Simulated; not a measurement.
# Trilayer ZrBr: surface electronic structure, part 3 of 3

Aim: the bands that angle-resolved photoemission would see on trilayer ZrBr, and the vacuum level.

DFT, PBEsol, plane-wave PAW, default files, scalar-relativistic (the session's first sound run).

So far, work function, upper face (eV): step 3 (relaxing the atoms, PBEsol) 4.05; step 4 (bands by layer, PBEsol) 4.05; step 5 (with spin–orbit coupling, PBEsol spin-orbit) 4.04.

## 6. Before relaxation (continued)

The planar mean, electrostatic potential oscillates, so the rows of the table below give means over windows of 1 Å about each position, cut where the curve ends. Its maxima inside the range that stand out by 2 % of the span (Å: eV): 8.5: -3.27, 10.6: 0.0882, 12.9: -3.15, 15.6: 3.88, 18.4: -3.12, 20.7: 0.135, 23.0: -3.12, 25.7: 3.88, 28.4: -3.15, 30.7: 0.0882, 32.9: -3.27. Its minima: 7.5: -12.8, 9.5: -15.6, 11.9: -15.7, 13.8: -12.8, 17.5: -12.9, 19.4: -15.7, 22.0: -15.7, 23.8: -12.9, 27.5: -12.8, 29.4: -15.7, 31.9: -15.6, 33.9: -12.8.

From the Fermi level. Planar mean, electrostatic potential against z; means over each step:

z (Å), planar mean, electrostatic potential (eV) and a bar from the least value:
```
        0        4.1 ##############################
        1        4.1 ##############################
        2        4.1 ##############################
        3        4.1 ##############################
        4        4.1 ##############################
        5        4.1 ##############################
        6        3.5 #############################
        7       -6.0 #############
        8       -7.9 #########
        9      -10.6 #####
       10       -7.8 #########
       11       -3.2 #################
       12      -13.3 
       13       -5.7 #############
       14      -10.1 ######
       15        2.1 ###########################
       16        3.4 #############################
       17       -6.1 ############
       18       -7.8 ##########
       19      -10.8 ####
       20       -7.6 ##########
       21       -3.3 #################
       22      -13.3 
       23       -5.8 #############
       24      -10.0 ######
       25        2.2 ###########################
       26        3.4 #############################
       27       -6.3 ############
       28       -7.7 ##########
       29      -10.9 ####
       30       -7.5 ##########
       31       -3.5 #################
       32      -13.2 
       33       -5.8 #############
       34       -9.8 ######
       35        2.2 ###########################
       36        4.1 ##############################
       37        4.1 ##############################
       38        4.1 ##############################
       39        4.1 ##############################
       40        4.1 ##############################
       41        4.1 ##############################
```

Levels are drawn here with a half width of 0.15 eV, so heights of A(k,E) don't compare between steps with other widths.

The two runs compared:

```csv
quantity,this run,base run,difference
"work function, upper face (eV)",4.1382,4.0465,0.0917
"work function, lower face (eV)",4.1382,4.0465,0.0917
DOS at the Fermi level (states/eV/cell),7.3932,7.1893,0.204
```

The two runs differ clearly in the work function, upper face: 4.14 eV against 4.05 eV.

## 7. Other settings: hamiltonian.pseudopotentials = {"kind": "nc"}

This step: DFT, PBEsol, plane-wave PAW, default files, scalar-relativistic; changed: hamiltonian.pseudopotentials = {"kind": "nc"}.

Some settings are changed to see whether the read-outs move.

Input file input.yaml:

```yaml
crystal:
  lattice:
    - [3.3538514489, 0.0, 0.0]
    - [-1.6769257244, 2.9045205553, 0.0]
    - [0.0, 0.0, 41.319028207]
  atoms:
    - { symbol: Br, position: [0.3333333333, 0.6666666667, 0.8018483594] }
    - { symbol: Zr, position: [0.6666666667, 0.3333333333, 0.7553429471] }
    - { symbol: Zr, position: [0.3333333333, 0.6666666667, 0.6959278141] }
    - { symbol: Br, position: [0.6666666667, 0.3333333333, 0.6496392191] }
    - { symbol: Br, position: [0.3333333333, 0.6666666667, 0.5759547866] }
    - { symbol: Zr, position: [0.6666666667, 0.3333333333, 0.5296743472] }
    - { symbol: Zr, position: [0.3333333333, 0.6666666667, 0.4703256528] }
    - { symbol: Br, position: [0.6666666667, 0.3333333333, 0.4240452134] }
    - { symbol: Br, position: [0.3333333333, 0.6666666667, 0.3503607809] }
    - { symbol: Zr, position: [0.6666666667, 0.3333333333, 0.3040721859] }
    - { symbol: Zr, position: [0.3333333333, 0.6666666667, 0.2446570529] }
    - { symbol: Br, position: [0.6666666667, 0.3333333333, 0.1981516406] }
kpoints:
  mp_grid: { grid: [12, 12, 1] }
scf:
  occupations: { method: fermi_dirac, width: 0.05 }
  n_extra_bands: 15
hamiltonian:
  xc: pbesol
  pseudopotentials: { kind: nc }
output:
  forces: true
  write_potential: true
  volumetric_format: []
  dos:
    projected: true
    de: 0.05
    e_range: [-30, 12]
    method: { smearing: { sigma: 0.15, scheme: gaussian } }
```

Run with:

```
> dft run input.yaml --threads 4 --pin off --max-ram 14336MiB --backend cpu --events-out ev --progress --plain --runs-dir out
```

Run time: 44 s. Hardware: 4 threads of Arm Neoverse V1, shared host; peak memory 2.7 GiB.

Numbers from this step:

* free energy: -10838.5539 eV
* energy at zero smearing: -10838.5225 eV
* smearing term TS: 0.06281 eV
* Fermi energy: 6.292 eV
* share of occupied states in no projected shell: 0.0071 of the occupied states in the window
* DOS at the Fermi level: 7.187 states/eV/cell
* work function, upper face: 4.043 eV
* work function, lower face: 4.043 eV

The two runs compared:

```csv
quantity,this run,base run,difference
"work function, upper face (eV)",4.0431,4.0465,-0.00340
"work function, lower face (eV)",4.0431,4.0465,-0.00340
DOS at the Fermi level (states/eV/cell),7.1866,7.1893,-0.00270
```

The work function move by 0.00 eV at most against the base run, so this change doesn't matter for them.

## 8. Results

```
work function                                                                 : 4.05 eV
Zr 4d centre of the filled part above −10 eV, from the plotted curve, middle  : -2.00 eV
Zr 4d centre of the filled part above −10 eV, from the plotted curve, layer 3 : -2.00 eV
```

What this shows: The Fermi level of trilayer ZrBr lies 4.05 eV below the vacuum. At 21.2 eV the valence spectrum has its highest listed peaks within 10.8 eV at 1.1 eV (Zr 4d), 3.7 eV (Br 4p), 5.0 eV (Br 4p) and 6.2 eV (Br 4p). At 1486.7 eV the valence spectrum has its highest listed peaks within 13 eV at 1.2 eV (Zr 4d), 3.8 eV (Br 4p), 4.9 eV (Br 4p) and 6.2 eV (Br 4p), and the deeper Zr 4p line at 26.9 eV is higher still (without the spin–orbit splitting that a measurement shows). The shell named is the one with most of the intensity, cross sections included, not always the one with most states there. In the main run, from 1486.7 eV towards hard X-rays the Br 4s share grows by 10 points, as its cross section falls more slowly with photon energy than those of the shells it gains on. With spin-orbit coupling on, the work function stays within 0.02 eV. With the starting cell and positions, the work function moves from 4.05 to 4.14 eV. The structure comes from a computed Materials Project entry, not from a measurement.

[Logs are printed without paths, hosts, clocks, repeated set-up lines and the standing remarks that a program may print on its own settings, such as how far it seeks lower states.]

[Hosts, paths, dates, database ids (printed as entryN), source tags and the programs' standing remarks are cut or masked in the printed files.]

[Maps of the electrostatic potential energy from the program leave out the sawtooth potential of an applied field or a dipole correction, so their vacuum need not be flat; work functions include it.]
